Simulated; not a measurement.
## AuCu3: unfolded bands

Wanted: the spectral function A(k,E) of AuCu3 along the parent's path.

Calculated with an electronic-structure code; DFT, LDA, plane-wave PAW, default files, scalar-relativistic, in the first sound run; inputs show where later runs differ.

## Step 1: The starting structure

The structure is cubic, space group Pm-3m (No. 221). Conventional cell: a = 3.740 Å, b = 3.740 Å, c = 3.740 Å, α = 90.00°, β = 90.00°, γ = 90.00°. Nearest to Au lie 12 Cu at 2.64 Å. Cu has 8 Cu at 2.64 Å and 4 Au at 2.64 Å nearest. Farther neighbours are not listed.

## Step 2: Effective bands

The supercell folds the bands of 4 small cells together. Projecting each state on the small cell's wave vectors undoes that and gives the initial-state part of what angle-resolved photoemission maps, without matrix elements.

The input, input.yaml:

```yaml
crystal:
  lattice:
    - [3.74, 0.0, 0.0]
    - [0.0, 3.74, 0.0]
    - [0.0, 0.0, 3.74]
  atoms:
    - { symbol: Au, position: [0.0, 0.0, 0.0] }
    - { symbol: Cu, position: [0.5, 0.5, 0.0] }
    - { symbol: Cu, position: [0.5, 0.0, 0.5] }
    - { symbol: Cu, position: [0.0, 0.5, 0.5] }
kpoints:
  mp_grid: { grid: [10, 10, 10] }
  band_path:
    path:
      - [[0.0, 0.0, 0.0], [0.0, 0.5, 0.0], [0.5, 0.5, 0.0], [0.0, 0.0, 0.0], [0.5, 0.5, 0.5], [0.0, 0.5, 0.0]]
      - [[0.5, 0.5, 0.5], [0.5, 0.5, 0.0]]
    npoints: 8
scf:
  occupations: { method: fermi_dirac, width: 0.05 }
  n_extra_bands: 10
hamiltonian:
  xc: lda
  pseudopotentials: { kind: paw }
output:
  forces: true
  stress: true
  dos:
    projected: true
    de: 0.05
    e_range: [-30, 12]
    nscf_kmesh: { grid: [12, 12, 12] }
  fatbands: true
  eigenstates:
    kpoints:
      - [0.0, 0.0, 0.0]
      - [0.0, 0.08333333, 0.0]
      - [0.0, 0.16666667, 0.0]
      - [0.0, 0.25, 0.0]
      - [0.0, 0.33333333, 0.0]
      - [0.0, 0.41666667, 0.0]
      # [... 44 more points ...]
      - [0.16666667, 0.0, 0.0]
      - [0.08333333, 0.0, 0.0]
    e_range: [-9.0, 4.0]
    unfold: { supercell_matrix: [[-1, 1, 1], [1, -1, 1], [1, 1, -1]] }
```

Launch:

```bash
$ dft run input.yaml --threads 4 --pin off --max-ram 8192MiB --backend cpu --events-out ev --progress --plain --runs-dir out
```

Numbers of over 12 decimals in the logs are rounded to 6 here.

Log:

```text
scf.n_extra_bands = 10 over 38 filled bands (N_el = 76.0): the run solves 48 bands
Engine: dft, x86_64-unknown-linux-gnu
Pseudopotentials: kind: paw
Pseudopotential: Au, paw, valence charge 19, recommended cutoff 420 eV (normal), Au.paw
Pseudopotential: Cu, paw, valence charge 19, recommended cutoff 420 eV (normal), Cu.paw
Functional definition: SPW92
  exchange = slater_x
  correlation = pw_c
Crystal: 4 atoms, lattice volume = 52.314 Å³
Basis set: ecut = 420 eV, 1021 PW (Γ)
Bands: 48, of which v1, the nominal top of the filled ones, is band 38 counted from 1 (37 counted from 0)
Symmetry: 48 space group operations
Space group: Pm-3m (ITA 221), of the structure as read, at distance tolerance 3.7e-5 Å
k-points: 56 of 1000
Non-local potential: Au, projectors of the file, l = 0: 3, l = 1: 2, l = 2: 2, l = 3: 1
Non-local potential: Cu, projectors of the file, l = 0: 3, l = 1: 2, l = 2: 3, l = 3: 1
PAW form: soft (Blöchl's): semilocal exchange-correlation on the pseudo side does not see the compensation charge
PAW frozen core: Au, regenerated for the run's functional, and the local potential with it (the file was generated under x = pbe(κ = 0.804, μ = 0.219515), c = pbe(β = 0.066725))
PAW frozen core: Cu, regenerated for the run's functional, and the local potential with it (the file was generated under x = pbe(κ = 0.804, μ = 0.219515), c = pbe(β = 0.066725))
PAW one-centre angular grid: Au, 590 points (default); XC on 64 Gauss nodes
PAW one-centre angular grid: Cu, 590 points (default); XC on 64 Gauss nodes
Initial density: superposition of atomic densities (neutral atoms: chi_scale 0, normalization atom), corrected by the library's trained network
Initial wavefunctions: pseudopotential atomic-orbital guess
Functional: x = slater, c = lda
SCF iter   1: F=—  HF=-32532.226083 eV  |F-HF|=—  |Δ(HF+E_count)|=         —  Δρ=2.13e-2  dr2=1.12e-1  ethr=1.77e-3  ⟨swp⟩=5.7  Hψ=9159  notcnv=0  defer=32
preconditioner: auto → Kerker (q_TF=auto, 2.904 Å⁻¹)  [metal: Δε(μ)=0.004 eV  Ē_g=11.800 eV  σ=0.050 eV  W_gap=0.02  n_scr=18 (ndim 8)  ℏωp=34.1 eV  f_vac=0.000  D(μ)=1.54/eV (n_scr^D=6)]
SCF iter   2: F=—  HF=-32532.200787 eV  |F-HF|=—  |Δ(HF+E_count)|=   2.53e-2  Δρ=3.06e-3  dr2=3.01e-3  ethr=1.47e-4  ⟨swp⟩=2.0  Hψ=4362  notcnv=0  defer=208
SCF iter   3: F=—  HF=-32532.199524 eV  |F-HF|=—  |Δ(HF+E_count)|=   1.26e-3  Δρ=2.55e-3  dr2=1.68e-3  ethr=3.96e-6  ⟨swp⟩=2.0  Hψ=3808  notcnv=0  defer=208
SCF iter   4: F=—  HF=-32532.198910 eV  |F-HF|=—  |Δ(HF+E_count)|=   6.14e-4  Δρ=2.11e-4  dr2=2.18e-5  ethr=2.22e-6  ⟨swp⟩=2.4  Hψ=3266  notcnv=0  defer=208
SCF iter   5: F=—  HF=-32532.198910 eV  |F-HF|=—  |Δ(HF+E_count)|=   8.61e-8  Δρ=1.18e-4  dr2=8.48e-6  ethr=2.86e-8  ⟨swp⟩=2.0  Hψ=3944  notcnv=0  defer=208
SCF iter   6: F=—  HF=-32532.198908 eV  |F-HF|=—  |Δ(HF+E_count)|=   2.50e-6  Δρ=3.21e-5  dr2=7.82e-7  ethr=1.12e-8  ⟨swp⟩=2.5  Hψ=4120  notcnv=0  defer=208
SCF iter   7: F=—  HF=-32532.198908 eV  |F-HF|=—  |Δ(HF+E_count)|=   1.76e-7  Δρ=1.09e-5  dr2=1.10e-7  ethr=1.32e-10  ⟨swp⟩=8.6  Hψ=12896  notcnv=0
SCF iter   8: F=-32532.198908 eV  HF=-32532.198908 eV  |F-HF|=8.97e-9  |Δ(HF+E_count)|=   2.82e-8  Δρ=3.84e-6  dr2=9.62e-9  ethr=1.32e-10  ⟨swp⟩=3.9  Hψ=7589  notcnv=0
SCF 1 converged in 8 iterations: F = -32532.198908 eV  dr2 = 9.62e-9
  greatest PAW one-centre occupation: 1.003 electrons in one spin orbital (limit 2), on the Au atom at site 0 (counted from 0), in its partial waves of l = 0
NSCF: frozen V_eff on 50 k-points
NSCF: frozen V_eff on 84 k-points
[...]
SCF converged after 8 iterations
Free energy (F): -32532.198908 eV
Harris-Foulkes:  -32532.198908 eV  (|F-HF|=8.97e-9)
Internal energy: -32532.186638 eV  (E = F + TS)
E sigma→0 (E₀):  -32532.192773 eV
Entropy (-TS):   -0.012270 eV (-3.067 meV/atom)
Fermi energy:    17.759569 eV
--- Per-component energies (eV) ---
  E_band       = -1275.232022
  E_kinetic    = 1506.199540
  E_local      = -14028.197473  (includes V_loc(G=0)·N_el)
  E_nonlocal   = 1269.022087
  E_hartree    = 6166.302955
  E_xc         = -494.006829
  E_vxc        = -621.671622  (∫ρ·V_xc dr)
  E_paw        = -14208.267942  (= ΣΔE_a)
  E_vpaw       = -1733.200979  (= ΣTr[D̂ρ^β])
  E_aug_tail   = 0.001745  (compensation charges beyond the density's cutoff)
  E_ewald      = -12745.112420
  E_core_change = 1.871698  (= ΣΔE_core)
  E_smearing   = -0.012270  (= −TS)
  E_closure    = 0.000000  (closes the sum)
  Σ components = -32532.198908   (vs F -32532.198908, Δ=0.00e0)
--- Forces (eV/Å), atoms counted from 1 ---
  atom   1  Au    -0.00000000     0.00000000    -0.00000000
  atom   2  Cu     0.00000000     0.00000000    -0.00000000
  atom   3  Cu    -0.00000000    -0.00000000     0.00000000
  atom   4  Cu     0.00000000    -0.00000000     0.00000000
  max |Σ_I F_I| component: 9.60e-29 eV/Å
--- Stress (GPa, compression-positive) ---
       -9.271253      -0.000000       0.000000
       -0.000000      -9.271253       0.000000
        0.000000       0.000000      -9.271253
  P = ⅓ Tr σ = -9.2713 GPa (-92.713 kbar)
--- Band table (eV; the first three rows and the last of 56) ---
  k-point 0: bands = [... 34 lower, 16.3978, 16.3978, 16.3978, 18.9846, 18.9846, 18.9846, 23.7950, 25.2838, ... 6 higher]
  k-point 1: bands = [... 34 lower, 16.2597, 16.2597, 16.3975, 18.2965, 19.3647, 19.3647, 24.0958, 25.2336, ... 6 higher]
  k-point 2: bands = [... 34 lower, 16.0839, 16.2446, 16.3968, 16.9532, 20.2413, 20.2413, 24.3910, 25.0949, ... 6 higher]
  k-point 55: bands = [... 34 lower, 16.1824, 16.1824, 16.6714, 16.6864, 16.6864, 16.6864, 20.2448, 21.8908, ... 6 higher]
```

Elapsed: 6.6 s, on 4 threads of Intel Xeon Platinum 8259CL at 2.50GHz (Skylake/Cascade Lake), shared host; peak memory 0.5 GiB.

In the SCF lines HF is the Harris–Foulkes energy and dr2 the Hartree energy of the density residual, in eV; the loop may stop once dr2 is under the threshold and the program's other checks hold. Hψ counts applications of the Hamiltonian.

Numbers from this step:

- free energy: -32532.1989 eV
- energy at zero smearing: -32532.1928 eV
- smearing term TS: 0.01227 eV
- Fermi energy: 17.76 eV
- symmetry operations: 48
- pressure: -9.271 GPa
- zero of energy: Fermi level
- share of occupied states in no projected shell: 0.0152 of the occupied states in the window
- DOS at the Fermi level: 1.028 states/eV/cell

A(k,E), total over k along the path and E. Zero: Fermi level.

Ten even steps from '0' (0.01 eV⁻¹) to '9' (3.94 eV⁻¹), each cell a mean:
```
000000100000000000000000000000
000000000001000000000001000000
000000000000000000000000000000
000002000001100000000020000000
000000000000100000000020000000
100015741000110011000331123337
112389675531032111126863432366
765761023345534777763211134331
237510003312367322443225421210
983111112344555899777544322311
112210000122212111111001333100
000100000111100000000000122100
000001111112100000000121100111
000000000022210000011001111100
112233223321112111110011222332
000011211100000000010000111112
000222221001100000001222000122
000000000000110000002110000000
000000000000010000001000000000
000100000000010000020000000000
001000000000001000000000000000
002000000000002000110000000000
```
Columns: k along the path (Å⁻¹) from 0 to 7.54 (not evenly spaced); rows upwards: E (eV) from -8.75 to 1.03.

The electronic bands at the labelled points (eV, zero at the Fermi level; # counts the bands kept):

```csv
point,#19,#20,#21,#22,#23,#24,#25,#26
Γ,-1.41,-1.41,-1.41,1.17,1.17,1.17,5.98,7.47
halfway,-1.78,-1.57,-1.52,-1.42,2.96,2.96,6.70,7.19
X,-2.02,-1.97,-1.57,-1.42,5.75,5.75,6.52,6.52
halfway,-1.86,-1.82,-1.60,-1.55,2.10,2.65,7.08,7.24
M,-2.30,-2.20,-0.56,-0.56,-0.45,0.32,8.54,9.42
halfway,-1.86,-1.82,-1.74,0.03,0.27,4.31,5.44,7.39
Γ,-1.41,-1.41,-1.41,1.17,1.17,1.17,5.98,7.47
halfway,-1.66,-1.60,-1.60,0.95,0.95,0.95,5.94,6.56
R,-1.63,-1.63,-1.14,-1.12,-1.12,-1.12,2.43,4.08
halfway,-1.76,-1.74,-1.69,-1.63,2.14,2.28,3.58,4.35
X,-2.02,-1.97,-1.57,-1.42,5.75,5.75,6.52,6.52
jump to R,-1.63,-1.63,-1.14,-1.12,-1.12,-1.12,2.43,4.08
halfway,-1.89,-1.88,-0.65,-0.65,-0.51,-0.05,5.01,5.45
M,-2.30,-2.20,-0.56,-0.56,-0.45,0.32,8.54,9.42
```

Of the projections kept (Au s, Au d, Cu s, Cu d, not projected), the largest for each band there; the rest of the weight can lie on other orbitals:

```csv
point,#19,#20,#21,#22,#23,#24,#25,#26
Γ,Cu d 0.71,Cu d 0.71,Cu d 0.71,not projected 1.00,not projected 1.00,not projected 1.00,Au s 0.64,Cu s 0.91
X,Cu d 0.80,Cu d 1.00,Cu d 1.00,Cu d 0.72,not projected 0.98,not projected 0.98,not projected 0.98,not projected 0.98
M,Cu d 1.00,Cu d 1.00,Cu d 0.56,Cu d 0.56,Cu d 0.47,Cu s 0.50,not projected 0.99,not projected 0.93
Γ,Cu d 0.71,Cu d 0.71,Cu d 0.71,not projected 1.00,not projected 1.00,not projected 1.00,Au s 0.64,Cu s 0.91
R,Cu d 0.82,Cu d 0.82,not projected 1.00,not projected 1.00,not projected 1.00,not projected 1.00,Au s 0.76,Cu s 0.85
X,Cu d 0.80,Cu d 1.00,Cu d 1.00,Cu d 0.72,not projected 0.98,not projected 0.98,not projected 0.98,not projected 0.98
```

Peaks of A(k,E) at the labelled points: for each region the eleven nearest the zero at most, each over 6 % of that point's highest, and the highest may be left out; weight and spread sum the levels within three half widths or 0.3 eV, so near peaks share levels. Peaks of the spectral function, the first 40 of 41 rows:

```
point  weight on  E (eV)  A (1/eV)  weight near the peak  rms spread of levels (eV)
    Γ      total   -6.47     0.459                 0.135                          0
    Γ      total   -5.65     1.368                 0.422                          0
    Γ      total   -3.19     7.497                 2.332                          0
    Γ      total   -2.31     5.491                 1.692                          0
    Γ      total   -1.65     0.618                 0.385                       0.11
    Γ      total   -1.41     1.029                 0.385                       0.11
    X      total   -6.47     2.026                 0.622                          0
    X      total   -5.65      2.78                 0.859                          0
    X      total   -4.65     1.102                 0.331                          0
    X      total   -3.19      0.76                 0.223                          0
    X      total   -2.29     0.512                 0.103                          0
    X      total   -1.59     5.502                 2.872                      0.108
    U      total   -6.05      1.44                 0.488                      0.086
    U      total   -5.39     2.412                 0.807                      0.037
    U      total   -4.37     1.465                  0.44                          0
    U      total   -3.29     1.484                 0.434                      0.058
    U      total   -2.85     2.856                 0.935                      0.065
    U      total   -2.15     2.977                 0.963                      0.063
    U      total   -1.73     3.108                  1.06                       0.08
    U      total    0.27     0.283                 0.094                      0.082
    K      total   -6.05      1.44                 0.488                      0.086
    K      total   -5.39     2.412                 0.807                      0.037
    K      total   -4.37     1.465                  0.44                          0
    K      total   -3.29     1.484                 0.434                      0.058
    K      total   -2.85     2.856                 0.935                      0.065
    K      total   -2.15     2.977                 0.963                      0.063
    K      total   -1.73     3.108                  1.06                       0.08
    K      total    0.27     0.283                 0.094                      0.082
    L      total   -6.55     2.401                  0.75                          0
    L      total   -5.45     0.847                  0.25                          0
    L      total   -4.47     1.642                   0.5                          0
    L      total   -3.25     2.695                   1.5                      0.142
    L      total   -2.97     2.693                   1.5                      0.142
    L      total   -1.67     6.009                     2                      0.029
    L      total   -1.13     3.401                     1                      0.007
    W      total   -5.91     1.422                 0.425                          0
    W      total   -5.21     2.553                 0.832                      0.038
    W      total   -3.91      2.23                  0.66                      0.013
    W      total   -3.43     3.291                 0.996                      0.001
    W      total   -2.31      2.69                 1.228                      0.142
```

The DOS has structure finer than the step of the table below, so its rows give means over 0.5 eV, whole bins alone (the curve runs from -11.3 to 10.7 eV). Peaks (eV: height): total -5.38: 15.4, -3.08: 17.4, -2.27: 15.6, -1.68: 20.4; Cu 3d -4.38: 4.02, -3.08: 15.7, -2.27: 14.4, -1.68: 17.9; Au 5d -6.08: 4.19, -5.38: 11.1, -1.68: 2.19; Cu 4s -6.17: 1.30, -4.28: 0.577, -0.78: 0.529, 4.42: 0.507; Au 6s -7.58: 0.268, -6.17: 0.456, -5.38: 0.535, -4.28: 0.428.

* holds the states left over by the projection beside any projected weight of its own, shared among the starred shells. DOS against E, zero at the Fermi level; means over each step; values in states/eV/cell:

```
E (eV)    total    Cu 3d    Au 5d    Cu 4s   Au 6s   Cu 4p*   Au 6p*
 -10.5        0        0        0        0       0        0        0
 -10.0  0.00325        0        0  0.00227  9.5e-4   8.1e-6   3.6e-6
  -9.5    0.144   5.2e-4   1.7e-4   0.0994  0.0428   4.4e-4   2.8e-4
  -9.0    0.281  0.00195  0.00180    0.189  0.0858  0.00112   8.6e-4
  -8.5    0.397  0.00575  0.00784    0.255   0.125  0.00192  0.00154
  -8.0    0.549   0.0155   0.0269    0.322   0.179  0.00308  0.00223
  -7.5    0.759   0.0378   0.0745    0.384   0.255  0.00481  0.00286
  -7.0    0.810   0.0669    0.158    0.349   0.227  0.00554  0.00313
  -6.5     2.64    0.385     1.31    0.768   0.157   0.0125  0.00802
  -6.0     5.04    0.979     3.12    0.715   0.190   0.0256   0.0117
  -5.5     7.82     1.85     5.46    0.183   0.250   0.0565   0.0191
  -5.0     4.07    0.776     2.92    0.190   0.116   0.0505   0.0183
  -4.5     3.82     1.95     1.34    0.308   0.171   0.0358   0.0145
  -4.0     1.78    0.951    0.528    0.202  0.0667   0.0224  0.00936
  -3.5     9.18     7.91    0.690    0.372  0.0466    0.116   0.0457
  -3.0     13.4     12.1    0.737    0.294  0.0469    0.170   0.0622
  -2.5     12.0     10.9    0.767    0.168  0.0282    0.118   0.0418
  -2.0     13.8     12.6     1.05    0.134  0.0406   0.0522   0.0184
  -1.5     8.10     6.82    0.939    0.212  0.0813   0.0369   0.0130
  -1.0     1.61    0.867    0.129    0.384  0.0835    0.106   0.0361
  -0.5     1.22    0.486   0.0772    0.392  0.0735    0.142   0.0480
   0.0    0.993    0.258   0.0813    0.268   0.136    0.187   0.0625
   0.5     1.14    0.223   0.0955    0.319   0.155    0.258   0.0863
   1.0     1.13    0.170   0.0756    0.338   0.136    0.307    0.103
   1.5     1.09    0.122   0.0546    0.305   0.108    0.373    0.125
   2.0    0.966   0.0851   0.0390    0.258  0.0823    0.376    0.125
   2.5    0.865   0.0609   0.0284    0.213  0.0666    0.372    0.124
   3.0    0.841   0.0527   0.0214    0.182  0.0811    0.378    0.126
   3.5    0.850   0.0507   0.0185    0.193   0.106    0.361    0.120
   4.0    0.947   0.0474   0.0223    0.278   0.109    0.368    0.123
   4.5     1.13   0.0458   0.0354    0.468  0.0901    0.365    0.122
   5.0     1.12   0.0342   0.0281    0.408  0.0676    0.438    0.146
   5.5     1.15   0.0262   0.0218    0.330  0.0492    0.539    0.180
   6.0     1.09   0.0196   0.0163    0.272  0.0373    0.559    0.187
   6.5     1.13   0.0175   0.0132    0.274  0.0607    0.573    0.191
   7.0     1.32   0.0177   0.0124    0.338  0.0877    0.646    0.215
   7.5     1.48   0.0155   0.0126    0.368  0.0521    0.772    0.258
   8.0     1.37   0.0114  0.00995    0.265  0.0400    0.781    0.261
   8.5     1.45  0.00923  0.00728    0.178  0.0502    0.903    0.301
   9.0     1.69  0.00947  0.00676    0.169  0.0471     1.09    0.364
   9.5     1.72  0.00748  0.00487    0.125  0.0381     1.16    0.387
  10.0     1.42  0.00465  0.00344   0.0741  0.0235    0.986    0.329
```

This run's widths, added to any smearing of the DOS itself: Gaussian 0.1 eV, Lorentzian 0.1 eV. Intensity against binding energy, zero at the Fermi level; values in % of the maximum within 13 eV:

```csv
binding energy (eV),21.2 eV,150 eV,1486.7 eV,5414.7 eV
-1.0,0.207,0.294,0.230,0.120
-0.5,0.309,0.440,0.347,0.187
0.0,1.41,1.57,1.66,1.31
0.5,3.12,4.23,3.82,2.62
1.0,5.47,8.00,6.44,3.75
1.5,25.5,37.8,28.1,13.4
2.0,44.3,79.4,49.3,17.0
2.5,38.5,70.8,43.0,14.1
3.0,44.8,86.4,50.5,15.2
3.5,33.5,59.3,37.6,13.8
4.0,9.27,7.65,9.91,7.49
4.5,23.1,14.0,24.1,20.3
5.0,34.3,7.75,34.5,34.6
5.5,68.5,17.4,68.8,67.9
6.0,41.4,9.42,42.2,42.6
6.5,17.9,3.86,19.0,19.7
7.0,3.32,1.05,4.07,4.70
7.5,1.81,0.678,2.64,3.38
8.0,0.912,0.404,1.56,2.12
8.5,0.514,0.265,1.02,1.44
9.0,0.323,0.186,0.694,0.994
9.5,0.206,0.127,0.409,0.561
10.0,0.117,0.0775,0.137,0.129
10.5,0.0942,0.0650,0.105,0.0909
11.0,0.0784,0.0561,0.0858,0.0722
```

Maxima picked by a test of local sharpness, so broad peaks and shoulders can be missing; peaks within 0.45 eV of a curve's cut are left out. Valence peaks, by row:

| photon energy (eV) | binding energy (eV) | height (% of the maximum within 13 eV) | main shell | its share (%) |
| --- | --- | --- | --- | --- |
| 21.2 | 6.1 | 46.43 | Au 5d | 91.76 |
| 21.2 | 5.35 | 100 | Au 5d | 92.65 |
| 21.2 | 4.35 | 25.92 | Au 5d | 62.5 |
| 21.2 | 3.1 | 47.92 | Cu 3d | 77.02 |
| 21.2 | 2.6 | 41.42 | Cu 3d | 73.63 |
| 21.2 | 2.25 | 44.92 | Cu 3d | 78.39 |
| 21.2 | 1.7 | 59.55 | Cu 3d | 67.35 |
| 150 | 6.1 | 10.55 | Cu 3d | 75.39 |
| 150 | 5.4 | 22.97 | Cu 3d | 78.32 |
| 150 | 4.35 | 23.69 | Cu 3d | 95.62 |
| 150 | 3.05 | 91.36 | Cu 3d | 99.3 |
| 150 | 2.65 | 75.4 | Cu 3d | 99.18 |
| 150 | 2.25 | 86.18 | Cu 3d | 99.34 |
| 150 | 1.75 | 100 | Cu 3d | 98.97 |
| 1487 | 6.1 | 47.84 | Au 5d | 87.44 |
| 1487 | 5.35 | 100 | Au 5d | 90.96 |
| 1487 | 4.35 | 28.03 | Au 5d | 56.73 |
| 1487 | 3.05 | 53.84 | Cu 3d | 80.16 |
| 1487 | 2.65 | 46.17 | Cu 3d | 77.05 |
| 1487 | 2.25 | 50.45 | Cu 3d | 80.74 |
| 1487 | 1.7 | 65.75 | Cu 3d | 70.56 |
| 5415 | 6.1 | 48.74 | Au 5d | 91.64 |
| 5415 | 5.35 | 100 | Au 5d | 97.12 |
| 5415 | 4.45 | 20.7 | Au 5d | 88.62 |
| 5415 | 4.35 | 20.6 | Au 5d | 82.42 |
| 5415 | 3.1 | 17.02 | Au 5d | 65.26 |
| 5415 | 2.6 | 15.8 | Au 5d | 70.55 |
| 5415 | 1.7 | 26.15 | Au 5d | 77.35 |

Shapes are the site's partial DOS without matrix elements, which overweights lines from ligand s bands. The intensity by emission energy less the core level's binding energy, zero at the Fermi level; read off at these points; values in % of the unpolarised maximum:

```csv
emission energy less the core level's binding energy (eV),Au L-beta5,Cu L-alpha
-11.00,20.7,0.431
-10.50,23.9,0.496
-10.00,28.0,0.578
-9.50,32.9,0.688
-9.00,39.0,0.843
-8.50,46.4,1.07
-8.00,55.3,1.44
-7.50,65.4,2.05
-7.00,76.2,3.22
-6.50,86.5,6.42
-6.00,94.7,10.9
-5.50,99.3,15.7
-5.18,100.0,16.0
-5.00,99.6,15.3
-4.50,96.1,21.4
-4.00,90.0,30.7
-3.50,82.8,68.6
-3.00,75.4,97.0
-2.50,68.1,98.4
-2.17,63.3,100.0
-2.00,60.8,98.7
-1.50,53.7,62.4
-1.00,46.8,23.3
-0.50,40.4,11.7
0.00,34.6,6.19
0.50,29.5,3.51
1.00,25.3,2.37
```

(Continued in part 2 of 2.)

[Logs are printed without paths, hosts, clocks, repeated set-up lines and the standing remarks that a program may print on its own settings, such as how far it seeks lower states.]

[Hosts, paths, dates, database ids (printed as entryN), source tags and the programs' standing remarks are cut or masked in the printed files.]

[Maps of the electrostatic potential energy from the program leave out the sawtooth potential of an applied field or a dipole correction, so their vacuum need not be flat; work functions include it.]
